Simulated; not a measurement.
**AlP (F-43m) under uniaxial strain along [110]**

Aim: how do the optical modes of AlP (F-43m) shift and split under this strain?

Calculated with an electronic-structure code; DFT PBE, scalar-relativistic, plane waves, PAW; PAW set soft_1.

The database entry behind the starting cell differs from later determinations by our own check (0.1 to 0.3 % short, probably kX units), so it need not match the best structure at ambient conditions.

## 1. The starting structure

It takes space group F-43m (No. 216, cubic). The conventional cell has a = 5.451 Å, b = 5.451 Å, c = 5.451 Å, α = 90.00°, β = 90.00°, γ = 90.00°. Nearest to Al lie 4 P at 2.36 Å. Nearest to P lie 4 Al at 2.36 Å. Farther neighbours are not listed.

## 2. Bringing the structure to rest

The cell and atoms are relaxed, since residual forces and stress would shift the frequencies.

File input.yaml:

```yaml
crystal:
  lattice:
    - [0.0, 2.7255, 2.7255]
    - [2.7255, 0.0, 2.7255]
    - [2.7255, 2.7255, 0.0]
  atoms:
    - { symbol: Al, position: [0.0, 0.0, 0.0] }
    - { symbol: P, position: [0.75, 0.75, 0.75] }
kpoints:
  mp_grid: { grid: [8, 8, 8] }
hamiltonian:
  xc: pbe
  pseudopotentials: { kind: paw, paw: { folder: soft_1 } }
scf:
  occupations: { method: gaussian, width: 0.02 }
output:
  forces: true
  stress: true
  eigenvalues: true
  write_density: true
  write_potential: true
  elf: true
  volumetric_format: npy
relax:
  adjacent_minimum: "off"
  f_tol: 0.005
  max_steps: 80
  cell: { stress_tol: 0.05 }
```

Started as:

```console
$ dft run input.yaml --threads 4 --pin off --max-ram 10240MiB --backend cpu --events-out ev --progress --plain --runs-dir out
```

Numbers of over 12 decimals in the logs are rounded to 6 here.

What it wrote:

```text
Engine: dft, aarch64-unknown-linux-gnu
Pseudopotentials: kind: paw
Pseudopotential: Al, paw, valence charge 3, recommended cutoff 420 eV (normal), soft_1/Al.paw
Pseudopotential: P, paw, valence charge 5, recommended cutoff 420 eV (normal), soft_1/P.paw
Functional definition: PBE
  parameter kappa = 0.804
  parameter beta = 0.066725
  exchange = pbe_x(kappa = kappa, mu = beta*pi^2/3)
  correlation = pbe_c(beta = beta)
Crystal: 2 atoms, lattice volume = 40.492 Å³
Basis set: ecut = 420 eV, 749 PW (Γ), exchange–correlation on 54×54×54 points (8 copies of the dense FFT grid, shifted against one another)
Bands: 8, of which v1, the nominal top of the filled ones, is band 4 counted from 1 (3 counted from 0)
Symmetry: 24 space group operations
Space group: F-43m (ITA 216), of the structure as read, at distance tolerance 3.4e-5 Å
k-points: 29 of 512 (time reversal used)
Non-local potential: Al, projectors of the file, l = 0: 2, l = 1: 2, l = 2: 1
Non-local potential: P, projectors of the file, l = 0: 2, l = 1: 2, l = 2: 1
PAW form: soft (Blöchl's): semilocal exchange-correlation on the pseudo side does not see the compensation charge
PAW one-centre angular grid: Al, 110 points (default); XC on 64 Gauss nodes
PAW one-centre angular grid: P, 110 points (default); XC on 64 Gauss nodes
Initial density: superposition of atomic densities (chi_scale 0.1, normalization cell, long waves kept (reshape's long-wave potential 0.00 eV rms))
Initial wavefunctions: pseudopotential atomic-orbital guess
Functional: x = pbe(κ = 0.804, μ = 0.219515), c = pbe(β = 0.066725)
SCF iter   1: F=—  HF=-1294.714191 eV  |F-HF|=—  |Δ(HF+E_count)|=         —  Δρ=4.50e-2  dr2=1.06e0  ethr=3.10e-3  ⟨swp⟩=6.4  Hψ=2296  notcnv=0
preconditioner: auto → none  [insulator: Δε(μ)=2.145 eV  Ē_g=10.246 eV  σ=0.020 eV  W_gap=1.00  n_scr=8 (ndim 8)  ℏωp=16.5 eV  f_vac=0.000  D(μ)=0.00/eV (n_scr^D=0)  ε∞_Penn≈3.6]
SCF iter   2: F=—  HF=-1294.450530 eV  |F-HF|=—  |Δ(HF+E_count)|=   2.64e-1  Δρ=1.90e-2  dr2=1.02e-1  ethr=3.10e-3  ⟨swp⟩=3.3  Hψ=738  notcnv=0
SCF iter   3: F=—  HF=-1294.435612 eV  |F-HF|=—  |Δ(HF+E_count)|=   1.49e-2  Δρ=6.34e-3  dr2=1.30e-2  ethr=1.28e-3  ⟨swp⟩=2.0  Hψ=327  notcnv=0
SCF iter   4: F=—  HF=-1294.434386 eV  |F-HF|=—  |Δ(HF+E_count)|=   1.23e-3  Δρ=5.01e-4  dr2=8.80e-5  ethr=1.62e-4  ⟨swp⟩=3.0  Hψ=421  notcnv=0
SCF iter   5: F=—  HF=-1294.434445 eV  |F-HF|=—  |Δ(HF+E_count)|=   5.90e-5  Δρ=6.22e-5  dr2=1.21e-6  ethr=1.10e-6  ⟨swp⟩=2.2  Hψ=337  notcnv=0
SCF iter   6: F=-1294.434446 eV  HF=-1294.434446 eV  |F-HF|=1.27e-8  |Δ(HF+E_count)|=   1.02e-6  Δρ=1.49e-5  dr2=5.23e-8  ethr=1.25e-9  ⟨swp⟩=12.0  Hψ=2008  notcnv=0
SCF 1 converged in 6 iterations: F = -1294.434446 eV  dr2 = 5.23e-8
  greatest PAW one-centre occupation: 0.774 electrons in one spin orbital (limit 2), on the P atom at site 1 (counted from 0), in its partial waves of l = 0
relax step   1: F+E_penalty+E_count = -1294.43444575 eV  Δ(F+E_penalty+E_count) = +0.000e0 eV  max|allowed force component| = 1.619e-16 eV/Å  Δτ_max = 0.0000 Å  P = +2.722 GPa  Ω = 40.492 Å³  (6 SCF iters, dr2 threshold 1.00e-7 eV, accepted)
Crystal: 2 atoms, lattice volume = 41.419 Å³
Basis set: ecut = 420 eV, 869 PW (Γ), exchange–correlation on 54×54×54 points (8 copies of the dense FFT grid, shifted against one another)
Initial density: handed on by an earlier stage of this run
Initial wavefunctions: those handed on with the density
iter 1 solved again at ethr=1.30e-5 eV; its pass at ethr=3.10e-3 eV (dr2=1.04e-3 eV) is discarded
SCF iter   1: F=—  HF=-1294.444410 eV  |F-HF|=—  |Δ(HF+E_count)|=         —  Δρ=1.23e-3  dr2=1.03e-3  ethr=1.30e-5  ⟨swp⟩=2.4  Hψ=2358  notcnv=0
preconditioner: auto → none  [insulator: Δε(μ)=1.602 eV  Ē_g=9.886 eV  σ=0.020 eV  W_gap=1.00  n_scr=8 (ndim 8)  ℏωp=16.3 eV  f_vac=0.000  D(μ)=0.00/eV (n_scr^D=0)  ε∞_Penn≈3.7]
SCF iter   2: F=—  HF=-1294.444113 eV  |F-HF|=—  |Δ(HF+E_count)|=   2.98e-4  Δρ=4.51e-4  dr2=9.49e-5  ethr=1.29e-5  ⟨swp⟩=2.1  Hψ=348  notcnv=0
SCF iter   3: F=—  HF=-1294.444113 eV  |F-HF|=—  |Δ(HF+E_count)|=   3.85e-7  Δρ=1.21e-4  dr2=8.36e-6  ethr=1.19e-6  ⟨swp⟩=2.0  Hψ=321  notcnv=0
SCF iter   4: F=—  HF=-1294.444113 eV  |F-HF|=—  |Δ(HF+E_count)|=   2.06e-7  Δρ=2.68e-5  dr2=2.18e-7  ethr=1.04e-7  ⟨swp⟩=2.4  Hψ=352  notcnv=0
SCF iter   5: F=-1294.444114 eV  HF=-1294.444114 eV  |F-HF|=2.52e-9  |Δ(HF+E_count)|=   2.27e-7  Δρ=1.99e-6  dr2=1.31e-9  ethr=2.50e-9  ⟨swp⟩=10.9  Hψ=1823  notcnv=0
SCF 2 converged in 5 iterations: F = -1294.444114 eV  dr2 = 1.31e-9
  greatest PAW one-centre occupation: 0.773 electrons in one spin orbital (limit 2), on the P atom at site 1 (counted from 0), in its partial waves of l = 0
relax step   2: F+E_penalty+E_count = -1294.44411351 eV  Δ(F+E_penalty+E_count) = -9.668e-3 eV  max|allowed force component| = 1.735e-17 eV/Å  Δτ_max = 0.0000 Å  P = +0.688 GPa  Ω = 41.419 Å³  energy of the carried Pulay correction = -8.072e-5 eV  (5 SCF iters, dr2 threshold 2.00e-7 eV, accepted)
Crystal: 2 atoms, lattice volume = 41.742 Å³
iter 1 solved again at ethr=1.49e-6 eV; its pass at ethr=3.10e-3 eV (dr2=1.19e-4 eV) is discarded
SCF iter   1: F=—  HF=-1294.444823 eV  |F-HF|=—  |Δ(HF+E_count)|=         —  Δρ=4.13e-4  dr2=1.19e-4  ethr=1.49e-6  ⟨swp⟩=2.3  Hψ=2236  notcnv=0
preconditioner: auto → none  [insulator: Δε(μ)=1.626 eV  Ē_g=9.853 eV  σ=0.020 eV  W_gap=1.00  n_scr=8 (ndim 8)  ℏωp=16.3 eV  f_vac=0.000  D(μ)=0.00/eV (n_scr^D=0)  ε∞_Penn≈3.7]
SCF iter   2: F=—  HF=-1294.444810 eV  |F-HF|=—  |Δ(HF+E_count)|=   1.30e-5  Δρ=1.52e-4  dr2=1.10e-5  ethr=1.49e-6  ⟨swp⟩=2.1  Hψ=347  notcnv=0
SCF iter   3: F=—  HF=-1294.444808 eV  |F-HF|=—  |Δ(HF+E_count)|=   2.07e-6  Δρ=4.19e-5  dr2=1.01e-6  ethr=1.37e-7  ⟨swp⟩=2.0  Hψ=320  notcnv=0
SCF iter   4: F=-1294.444808 eV  HF=-1294.444808 eV  |F-HF|=2.35e-8  |Δ(HF+E_count)|=   4.77e-8  Δρ=9.28e-6  dr2=2.64e-8  ethr=2.50e-9  ⟨swp⟩=11.2  Hψ=1855  notcnv=0
SCF 3 converged in 4 iterations: F = -1294.444808 eV  dr2 = 2.64e-8
relax step   3: F+E_penalty+E_count = -1294.44480769 eV  Δ(F+E_penalty+E_count) = -6.942e-4 eV  max|allowed force component| = 4.973e-17 eV/Å  Δτ_max = 0.0000 Å  P = +0.032 GPa  Ω = 41.742 Å³  energy of the carried Pulay correction = -1.085e-4 eV  (4 SCF iters, dr2 threshold 2.00e-7 eV, accepted)
Initial wavefunctions: pseudopotential atomic-orbital guess (no wavefunctions were taken with the density)
iter 1 solved again at ethr=4.63e-7 eV; its pass at ethr=3.10e-3 eV (dr2=3.71e-5 eV) is discarded
SCF iter   1: F=—  HF=-1294.444914 eV  |F-HF|=—  |Δ(HF+E_count)|=         —  Δρ=1.55e-5  dr2=3.60e-8  ethr=4.63e-7  ⟨swp⟩=3.4  Hψ=3065  notcnv=0
eigensolver tolerance schedule: the retry pair's looser diagonalisation over-reported the residual by 1027.46 of it (diagonalisation noise at 0.18 of the residual, at the tolerance the schedule requests for it); recorded, not acted on — ethr = c·dr2/N_el stays at c = 1.0e-1
preconditioner: auto → none  [insulator: Δε(μ)=1.631 eV  Ē_g=9.855 eV  σ=0.020 eV  W_gap=1.00  n_scr=8 (ndim 8)  ℏωp=16.3 eV  f_vac=0.000  D(μ)=0.00/eV (n_scr^D=0)  ε∞_Penn≈3.7]
SCF iter   2: F=—  HF=-1294.444935 eV  |F-HF|=—  |Δ(HF+E_count)|=   2.14e-5  Δρ=8.21e-6  dr2=9.11e-9  ethr=4.50e-10  ⟨swp⟩=2.8  Hψ=396  notcnv=0
SCF iter   3: F=—  HF=-1294.444935 eV  |F-HF|=—  |Δ(HF+E_count)|=   7.14e-8  Δρ=1.30e-6  dr2=1.23e-9  ethr=1.14e-10  ⟨swp⟩=2.0  Hψ=341  notcnv=0
SCF iter   4: F=—  HF=-1294.444935 eV  |F-HF|=—  |Δ(HF+E_count)|=  1.79e-10  Δρ=3.27e-7  dr2=4.52e-11  ethr=1.53e-11  ⟨swp⟩=2.4  Hψ=332  notcnv=0
SCF iter   5: F=-1294.444935 eV  HF=-1294.444935 eV  |F-HF|=2.50e-12  |Δ(HF+E_count)|=  2.59e-11  Δρ=6.56e-8  dr2=1.15e-12  ethr=1.00e-12  ⟨swp⟩=7.1  Hψ=1297  notcnv=0
SCF 4 converged in 5 iterations: F = -1294.444935 eV  dr2 = 1.15e-12
relax step   4: F+E_penalty+E_count = -1294.44493499 eV  Δ(F+E_penalty+E_count) = -1.273e-4 eV  max|allowed force component| = 6.823e-17 eV/Å  Δτ_max = 0.0000 Å  P = +0.038 GPa  Ω = 41.742 Å³  stress off target by 3.76e-2 GPa  SCF on the basis re-selected at this cell (its energy is not comparable with the rows above)  (5 SCF iters)
basis re-selected at this cell: Δ(F+E_penalty+E_count) = -1.273e-4 eV, ΔP = +0.006 GPa vs the last step (what re-selecting the basis moved, of the pressure what is left beyond the Pulay correction that the steps carried, after the strain that the cell walked since its last selection, with what the two solves' SCF thresholds leave and, on support functions, any second-order correction that the steps lacked; it is no m [...]
SCF converged after 5 iterations
Free energy (F): -1294.444935 eV
Harris-Foulkes:  -1294.444935 eV  (|F-HF|=2.50e-12)
Internal energy: -1294.444935 eV  (E = F + TS)
E sigma→0 (E₀):  -1294.444935 eV
Fermi energy:    5.606193 eV
--- Per-component energies (eV) ---
  E_band       = 3.294641
  E_kinetic    = 91.419732
  E_local      = -80.273956  (includes V_loc(G=0)·N_el)
  E_nonlocal   = 42.420859
  E_hartree    = 25.553964
  E_xc         = -110.616964
  E_vxc        = -90.161556  (∫ρ·V_xc dr)
  E_paw        = -1027.671054  (= ΣΔE_a)
  E_vpaw       = -11.218371  (= ΣTr[D̂ρ^β])
  E_aug_tail   = -0.000002  (compensation charges beyond the density's cutoff)
  E_ewald      = -235.277514
  E_smearing   = -0.000000  (= −TS)
  E_closure    = 0.000000  (closes the sum)
  Σ components = -1294.444935   (vs F -1294.444935, Δ=0.00e0)
--- Forces (eV/Å), atoms counted from 1 ---
  atom   1  Al    -0.00000000     0.00000000     0.00000000
  atom   2  P      0.00000000     0.00000000    -0.00000000
  max |Σ_I F_I| component: 3.93e-17 eV/Å
--- Stress (GPa, compression-positive) ---
        0.037603      -0.000000       0.000000
        0.000000       0.037603       0.000000
       -0.000000       0.000000       0.037603
  P = ⅓ Tr σ = 0.0376 GPa (0.376 kbar)
--- Band table (eV; the first three rows and the last of 29) ---
  k-point 0: bands = ["-6.5630", "4.7909", "4.7909", "4.7909", "7.8827", "9.3185", "9.3185", "9.3185"]
  k-point 1: bands = ["-6.3958", "3.5774", "4.6469", "4.6469", "8.3555", "9.5941", "9.5941", "9.7823"]
  k-point 2: bands = ["-5.9264", "1.6663", "4.3596", "4.3596", "8.0190", "9.9014", "9.9014", "11.5640"]
  k-point 28: bands = ["-4.2661", "-0.0580", "1.7185", "2.0667", "9.1071", "10.6056", "10.9127", "11.0834"]
--- Relaxed structure (3 steps of the walk, 3 accepted, 1 SCFs on fresh bases) ---
  F+E_penalty+E_count = -1294.44493499 eV   max|allowed force component| = 6.823e-17 eV/Å   (the final SCF, on the basis selected at the relaxed cell)
  cell:  # Å, volume = 41.7419 Å³
    - [0, 2.753260, 2.753260]
    - [2.753260, 0, 2.753260]
    - [2.753260, 2.753260, 0]
  atoms:
    - { symbol: Al, position: [0, 0, 0] }
    - { symbol: P, position: [0.750000, 0.750000, 0.750000] }
```

Wall time 1.5 s (4 threads of Arm Neoverse V2, shared host); peak memory 0.3 GiB; 4.9 s of CPU time.

Step by step:

```
step  energy less that of the first step (eV)  largest force component (eV/Å)  pressure (GPa)  volume (Å³)
   1                                   0.0000                          0.0000            2.72        40.49
   2                                  -0.0097                          0.0000            0.69        41.42
   3                                  -0.0104                          0.0000            0.03        41.74
  4*                                  -0.0105                          0.0000            0.04        41.74
```

Relaxation steps marked * repeat the geometry before them on a plane-wave basis chosen anew for their cell, so energy and pressure can jump there.

Forces are held to the 24 operations that the run works with; a distortion that breaks them can't arise in this run.

```
conventional cell, symmetrised  before  after  change
                         a (Å)   5.451  5.507  +1.0 %
                         b (Å)   5.451  5.507  +1.0 %
                         c (Å)   5.451  5.507  +1.0 %
              volume (Å³/atom)   20.25  20.87  +3.1 %
```

The relaxed structure:

```xyz
2
Lattice="0.0000 2.7533 2.7533 2.7533 0.0000 2.7533 2.7533 2.7533 0.0000" Properties=species:S:1:pos:R:3 pbc="T T T"
Al    0.0000    0.0000    0.0000
P     4.1299    4.1299    4.1299
```

Numbers from this step:

```
pressure          : 0.03760 GPa
gap on the k-mesh : 1.631 eV
volume per atom   : 20.87 Å³
```

ELF in the ac plane of a cell with a along [110], b along [-110] and c along [001] of the cube at fractional y = 0.000, with atoms of Al and P within 0.2 Å of it. It is the smooth field of the valence electrons, not physical close to the nuclei.

Values, 8 rows by 16 columns, each cell a mean:
```
0.11 0.17 0.31 0.27 0.26 0.31 0.24 0.11 0.11 0.17 0.31 0.27 0.26 0.31 0.24 0.11
0.32 0.24 0.11 0.04 0.03 0.07 0.19 0.30 0.32 0.24 0.11 0.04 0.03 0.07 0.19 0.30
0.11 0.08 0.04 0.04 0.04 0.04 0.06 0.10 0.11 0.08 0.04 0.04 0.04 0.04 0.06 0.10
0.02 0.04 0.15 0.32 0.36 0.21 0.06 0.02 0.02 0.04 0.15 0.32 0.36 0.21 0.06 0.02
0.04 0.23 0.55 0.73 0.75 0.64 0.34 0.08 0.04 0.23 0.55 0.73 0.75 0.64 0.34 0.08
0.22 0.59 0.72 0.31 0.20 0.62 0.69 0.33 0.22 0.59 0.72 0.31 0.20 0.62 0.69 0.33
0.41 0.85 0.90 0.55 0.41 0.84 0.90 0.58 0.41 0.85 0.90 0.55 0.41 0.84 0.90 0.58
0.20 0.57 0.84 0.78 0.75 0.83 0.74 0.22 0.20 0.57 0.84 0.78 0.75 0.83 0.74 0.22
```
Columns run along a (7.8 Å), rows up along c (5.5 Å), edges of the conventional cell, whose origin can differ from the input's. Atoms in or near the plane, at fractional coordinates: Al at (0.50, 0.00), Al at (0.00, 0.00), P at (0.75, 0.25), P at (0.25, 0.25).

Electrostatic potential energy in the ac plane of a cell with a along [110], b along [-110] and c along [001] of the cube at fractional y = 0.000, with atoms of Al and P within 0.2 Å of it. With pseudopotentials it is smooth inside the atoms' cores, unlike the true potential.

Ten even steps from '0' (-42 eV) to '9' (10 eV), each cell a mean:
```
9768999976897689999768
6679999986666799999866
7889999998778899999987
9999999999999999999999
9999999999999999999999
9999999999999999999999
9999999999999999999999
9999999999999999999999
9999877899999998778999
9997312589999973125899
9985000279999850002799
8885000278888850002788
6787312587667873125876
7678767876776787678767
9868999876998689998769
```
Columns run along a (7.8 Å; values clipped at the 3rd and 97th percentile), rows up along c (5.5 Å), edges of the conventional cell, whose origin can differ from the input's. Atoms in or near the plane, at fractional coordinates: Al at (0.50, 0.00), Al at (0.00, 0.00), P at (0.75, 0.25), P at (0.25, 0.25).

Valence density in the ac plane of a cell with a along [110], b along [-110] and c along [001] of the cube at fractional y = 0.000, with atoms of Al and P within 0.2 Å of it. It is the smooth field of the valence electrons, not physical close to the nuclei.

Ten even steps from '0' (0.02 e/Å³) to '9' (0.74 e/Å³), each cell a mean:
```
0111111111001111111110
1110000011111100000111
2110000001121100000011
1100000000111000000001
0000000000000000000000
0000000000000000000000
0000000000000000000000
0001222100000012221000
0012566410000125664100
0025788631000257886310
0137624852101376248521
1259725973212597259732
2358989974223589899742
1246677653112466776531
0123333332001233333320
```
Columns run along a (7.8 Å), rows up along c (5.5 Å), edges of the conventional cell, whose origin can differ from the input's. Atoms in or near the plane, at fractional coordinates: Al at (0.50, 0.00), Al at (0.00, 0.00), P at (0.75, 0.25), P at (0.25, 0.25).

In this step the volume went from 20.25 to 20.87 Å³/atom.

## 3. Tight relaxation

A first tight relaxation and response on 8×8×8 k points, not shown, drew a warning on the mesh, so the tight relaxation is repeated on 12×12×12 points.

File input.yaml:

```yaml
crystal:
  lattice:
    - [0.0, 2.7535785374, 2.7535785374]
    - [2.7535785374, 0.0, 2.7535785374]
    - [2.7535785374, 2.7535785374, 0.0]
  atoms:
    - { symbol: Al, position: [0.0, 0.0, 0.0] }
    - { symbol: P, position: [0.75, 0.75, 0.75] }
kpoints:
  mp_grid: { grid: [12, 12, 12] }
hamiltonian:
  xc: pbe
  pseudopotentials: { kind: paw, paw: { folder: soft_1 } }
scf:
  occupations: { method: fixed }
output:
  forces: true
  stress: true
  eigenvalues: true
relax:
  adjacent_minimum: "off"
  f_tol: 0.001
  max_steps: 60
  cell: { stress_tol: 0.01 }
```

What it wrote:

```text
[...]
Crystal: 2 atoms, lattice volume = 41.756 Å³
Basis set: ecut = 420 eV, 869 PW (Γ), exchange–correlation on 54×54×54 points (8 copies of the dense FFT grid, shifted against one another)
Bands: 8, of which v1, the nominal top of the filled ones, is band 4 counted from 1 (3 counted from 0)
Symmetry: 24 space group operations
[...]
k-points: 72 of 1728 (time reversal used)
[...]
P = ⅓ Tr σ = 0.0055 GPa (0.055 kbar)
--- Band table (eV; the first three rows and the last of 72) ---
[...]
--- Relaxed structure (1 steps of the walk, 1 accepted, 1 SCFs on fresh bases) ---
[...]
cell:  # Å, volume = 41.7563 Å³
    - [0.0, 2.7535785374, 2.7535785374]
    - [2.7535785374, 0.0, 2.7535785374]
    - [2.7535785374, 2.7535785374, 0.0]
  atoms:
    - { symbol: Al, position: [0.0, 0.0, 0.0] }
    - { symbol: P, position: [0.750000, 0.750000, 0.750000] }
[key lines of the parts left out:]
SCF converged after 5 iterations
Free energy (F): -1294.445861 eV
Fermi energy:    4.786908 eV
```

Elapsed: 1.5 s, on 4 threads; peak memory 0.32 GiB.

Little changed from the start: no atom moved by 0.005 Å and no cell edge by 0.1 %.

Numbers from this step:

```
pressure          : 0.005522 GPa
gap on the k-mesh : 1.632 eV
volume per atom   : 20.88 Å³
```

The forces vanish by symmetry and the pressure is 0.006 GPa, within the tolerances set. The cell now holds 20.88 Å³/atom.

[end of part 1 of 3]

[Logs are printed without paths, hosts, clocks, repeated set-up lines and the standing remarks that a program may print on its own settings, such as how far it seeks lower states.]

[Hosts, paths, dates, database ids (printed as entryN), source tags and the programs' standing remarks are cut or masked in the printed files.]
